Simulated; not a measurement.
## Screening in SnS2 (P-3m1)

How strongly does SnS2 (P-3m1) screen? Routes: perturbation theory, a sum over states and the RPA step of G0W0.

Program: an electronic-structure code. Level of theory: linear response on PBE, plane waves, PAW. Results are calculated unless marked as measured.

Most raw output is cut from this account.

### Step 1. The structure

It takes space group P-3m1 (No. 164, trigonal). The conventional cell has a = 3.646 Å, b = 3.646 Å, c = 5.893 Å, α = 90.00°, β = 90.00°, γ = 120.00°. Nearest to Sn lie 6 S at 2.58 Å. Nearest to S lie 3 Sn at 2.58 Å. Farther neighbours and most contacts between anions are not listed.

As a file:

```cif
data_structure
_symmetry_space_group_name_H-M 'P-3m1'
_symmetry_Int_Tables_number 164
_cell_length_a 3.6456
_cell_length_b 3.6456
_cell_length_c 5.8934
_cell_angle_alpha 90.000
_cell_angle_beta 90.000
_cell_angle_gamma 120.000
_cell_volume 67.83
loop_
_atom_site_label
_atom_site_type_symbol
_atom_site_symmetry_multiplicity
_atom_site_Wyckoff_symbol
_atom_site_fract_x
_atom_site_fract_y
_atom_site_fract_z
_atom_site_occupancy
Sn1 Sn 1 a 0.00000 0.00000 0.00000 1
S1 S 2 d 0.33333 0.66667 0.25224 1
```

Geometry: measured lattice cell, ions relaxed with PBE; the structure entry is the Materials Project's. The runs that relaxed it are not among those shown. The default PAW set here is soft_2. Its files were made with PBE.

### Step 2. Response to a homogeneous field

ε∞ sets how strongly the crystal screens. Perturbation theory gives it with local fields and without a sum over empty bands.

This step: dielectric response by perturbation theory, PBE, plane waves, PAW.

input.yaml reads:

```yaml
crystal:
  lattice:
    - [3.6456, 0.0, 0.0]
    - [-1.8228, 3.157182, 0.0]
    - [0.0, 0.0, 5.8934]
  atoms:
    - { symbol: Sn, position: [0.0, 0.0, 0.0] }
    - { symbol: S, position: [0.3333333333, 0.6666666667, 0.252241485] }
    - { symbol: S, position: [0.6666666667, 0.3333333333, 0.747758515] }
kpoints:
  mp_grid: { grid: [6, 6, 4] }
hamiltonian:
  xc: pbe
scf:
  occupations: { method: fixed }
dielectric: {}
```

Run with:

```console
$ dft run input.yaml --threads 3 --pin off --max-ram 92160MiB --backend cuda --events-out ev --progress --plain --runs-dir out --devices 1 --max-vram 13GiB
```

The job ended after 42 s (1 × NVIDIA H100 80GB HBM3 (shared by 6 runs) with 3 threads of AMD EPYC 7R13 (Zen 3), shared host; peak memory 2 GiB).

Numbers from this step:

| Quantity | Value |
| --- | --- |
| stated error of ε∞ | 0.044 |

One over ε∞ averages 0.13, under the quarter of exact exchange in PBE0, which by this rule of thumb may open the gap too far.

High-frequency dielectric tensor:

```
8.58 0.00 0.00
0.00 8.58 0.00
0.00 0.00 6.33
```

Born effective charge (e), principal values of the symmetric part by kind of site:

```csv
atom,atoms with these values,low,middle,high,mean
Sn1,1,1.87,4.91,4.91,3.89
S2,2,-2.45,-2.45,-0.94,-1.95
```

In full for Sn1:

```
4.91 0.00 0.00
0.00 4.91 0.00
0.00 0.00 1.87
```

### Step 3. Independent-particle spectrum

The independent-particle spectrum shows where the oscillator strength lies, before excitons and local fields.

This step: independent-particle optics on PBE, plane waves, PAW.

input.yaml, the sections that differ from step 2:

```yaml
kpoints:
  mp_grid: { grid: [12, 12, 4] }
scf:
  occupations: { method: fixed }
  n_extra_bands: 46
output:
  optics: { e_range: [0, 25], de: 0.1, sigma: 0.2 }
# crystal, hamiltonian: as in step 2
# dielectric: removed
```

Elapsed: 34 s, on 1 × NVIDIA H100 80GB HBM3 (shared by 6 runs) with 3 threads; peak memory 1.4 GiB; 93 s of CPU time.

Numbers from this step:

```
ε∞ without local fields (xx, yy, zz)                                   : 9.143, 9.143, 8.690
electrons in the f-sum (xx, yy, zz)                                    : 21.93, 21.93, 21.93
bands in the explicit sum (the static value is completed to all bands) : 59
```

The sum gives ε∞ = 9.14 and 8.69 without local fields.

The ε₂ has structure finer than the step of the table below, so its rows give means over 0.5 eV, whole bins alone (the curve runs from 0 to 25 eV). Peaks (eV: height): xx=yy 4.20: 15.0, 5.50: 15.8, 8.80: 6.12; zz 2.60: 7.29, 5.60: 16.5.

Independent particles, no local fields, Gaussian width 0.2 eV. The ε₂ by photon energy; means over each step:

```csv
photon energy (eV),xx=yy,zz
1.0,0,0
1.5,0.0330,0.0435
2.0,0.960,2.84
2.5,3.10,7.00
3.0,5.14,5.89
3.5,7.18,4.20
4.0,13.8,3.63
4.5,13.0,4.90
5.0,13.9,8.24
5.5,15.0,15.1
6.0,10.5,15.1
6.5,8.70,14.0
7.0,5.98,9.11
7.5,4.50,4.93
8.0,3.24,3.34
8.5,4.75,3.86
9.0,5.12,4.78
9.5,3.39,3.88
10.0,2.66,3.30
10.5,2.07,2.53
11.0,1.89,1.77
11.5,1.66,1.53
12.0,1.30,1.40
12.5,1.11,1.37
13.0,1.07,1.12
13.5,1.03,0.925
14.0,0.836,0.689
14.5,0.640,0.562
15.0,0.530,0.445
15.5,0.424,0.398
16.0,0.381,0.409
16.5,0.353,0.385
17.0,0.318,0.354
17.5,0.296,0.314
18.0,0.248,0.295
18.5,0.209,0.244
19.0,0.201,0.229
19.5,0.175,0.206
20.0,0.150,0.160
20.5,0.131,0.124
21.0,0.119,0.103
21.5,0.0996,0.104
22.0,0.0767,0.0951
22.5,0.0759,0.0858
23.0,0.0907,0.0826
23.5,0.0930,0.0760
24.0,0.0666,0.0701
24.5,0.0543,0.0695
```

Independent particles, no local fields, Gaussian width 0.2 eV. The loss function by photon energy; read off at these points:

```csv
photon energy (eV),xx=yy,zz
1.0,0,0
2.0,0.00644,0.0132
3.0,0.0302,0.0786
4.0,0.0420,0.0448
5.0,0.0609,0.0382
6.0,0.0951,0.0666
7.0,0.129,0.0811
8.0,0.267,0.203
9.0,0.148,0.187
10.0,0.208,0.203
11.0,0.304,0.250
12.0,0.343,0.374
13.0,0.526,0.400
14.0,0.541,0.501
15.0,0.800,0.860
16.0,1.52,1.71
17.0,2.63,2.47
18.0,3.97,3.35
18.3,4.60,3.78
18.5,4.43,4.04
19.0,3.60,3.43
20.0,2.03,2.54
21.0,0.985,0.841
22.0,0.409,0.502
23.0,0.320,0.306
24.0,0.189,0.187
25.0,0.121,0.159
```

### Step 4. RPA screening from the G0W0 run

G0W0 replaces the xc potential by the self-energy, built once from these orbitals. Only a window of levels is corrected, while the sums run over the empty bands that the input names.

This step: G0W0 on PBE, plane waves, PAW.

input.yaml, the sections that differ from step 3:

```yaml
kpoints:
  mp_grid: { grid: [6, 6, 4] }
scf:
  occupations: { method: fixed }
gw:
  n_empty_bands: 435
  ecut_chi: 200.0
  qp_bands: [v2, c2]
  qp_kpoints: band_edges
  screening: { model: contour_deformation }
# crystal, hamiltonian: as in step 3
# output: removed
```

The job ended after 60 s (1 × NVIDIA H100 80GB HBM3 (shared by 6 runs) with 3 threads; peak memory 2.1 GiB; 94 s of CPU time).

This step gave:

| Quantity | Value |
| --- | --- |
| bands summed | 448 |
| RPA ε∞ on this mesh (eigenvalues) | 6.072, 8.590, 8.590 |
| plane waves in the screening matrix | 415 |
| G0W0 gap on the mesh | 2.251 eV |
| k of the valence top | 0, 0, 0 |
| k of the conduction bottom | 0, -0.5, 0.25 |
| starting gap on the mesh | 1.453 eV |
| least direct G0W0 gap on the computed points | 2.650 eV |

The gap on the mesh goes from 1.45 eV to 2.25 eV, a correction of +0.80 eV. Between the two edge states, bare exchange in place of the xc potential would open the gap by 6.28 eV, and correlation takes back 5.48 eV.

Mean over the mesh in bins of 0.25 1/Å. Static inverse dielectric function, diagonal against length of q+G:

```csv
length of q+G (Å⁻¹),"static inverse dielectric function, diagonal"
0.32,0.163
0.48,0.192
0.99,0.319
1.25,0.398
1.51,0.476
2.00,0.610
2.25,0.666
2.50,0.715
2.99,0.789
3.25,0.820
3.50,0.848
4.01,0.894
4.25,0.912
4.50,0.927
5.00,0.950
5.26,0.958
5.50,0.965
6.00,0.976
6.25,0.980
6.50,0.984
7.00,0.989
7.19,0.991
```

### Step 5. The values together

Times are wall times on 1 × NVIDIA H100 80GB HBM3 (shared by 6 runs) with 3 threads of AMD EPYC 7R13 (Zen 3), shared host, good to a factor of about two.

```csv
method,mesh,"ε∞, low",middle,high,mean,time
perturbation theory (local fields and xc kernel),6×6×4 (response on 600 points),6.33,8.58,8.58,7.83,42 s
sum over states (no local fields),12×12×4,8.69,9.14,9.14,8.99,34 s
"RPA with local fields, on the GW mesh",6×6×4,6.07,8.59,8.59,7.75,60 s
```

### Step 6. Summary of results

* perturbation theory (local fields and xc kernel): 6.33, 8.58, 8.58
* sum over states (no local fields): 8.69, 9.14, 9.14
* RPA with local fields, on the GW mesh: 6.07, 8.59, 8.59

Mean Born effective charge: Sn1 3.89, S2 -1.95 e. The most distinct maxima of the ε₂ (xx=yy) lie at 4.2, 5.5 and 8.8 eV, the highest at 5.5 eV. The loss function (xx=yy) has its highest peak at 18.3 eV. The sum without local fields gives 8.99 in the mean against 7.83 by perturbation theory; local fields lower ε∞ and the xc kernel gives part of it back, though the sum also carries the error of its own mesh. The RPA values on the 6×6×4 mesh average 0.99 times those of perturbation theory (means 7.75 and 7.83, which can hide unlike anisotropies). Without the xc kernel RPA should lie a little lower, and the mean does, by little. PBE usually puts the gap too low, which tends to raise ε∞. Ions are clamped, so the lattice part of the static constant is not in these numbers.

[Paths, hosts, dates, memory and timing lines, banners, echoed tables and standing remarks are left out of the program output.]

[Logs are printed without paths, hosts, clocks, repeated set-up lines and the standing remarks that a program may print on its own settings, such as how far it seeks lower states.]

[Runs of the session that timed out or met a known fault of the program may be left out.]

[Cells called generated may have been cut or substituted from an entry of the Crystallography Open Database or the Materials Project.]

[Hosts, paths, dates, database ids (printed as entryN), source tags and the programs' standing remarks are cut or masked in the printed files.]
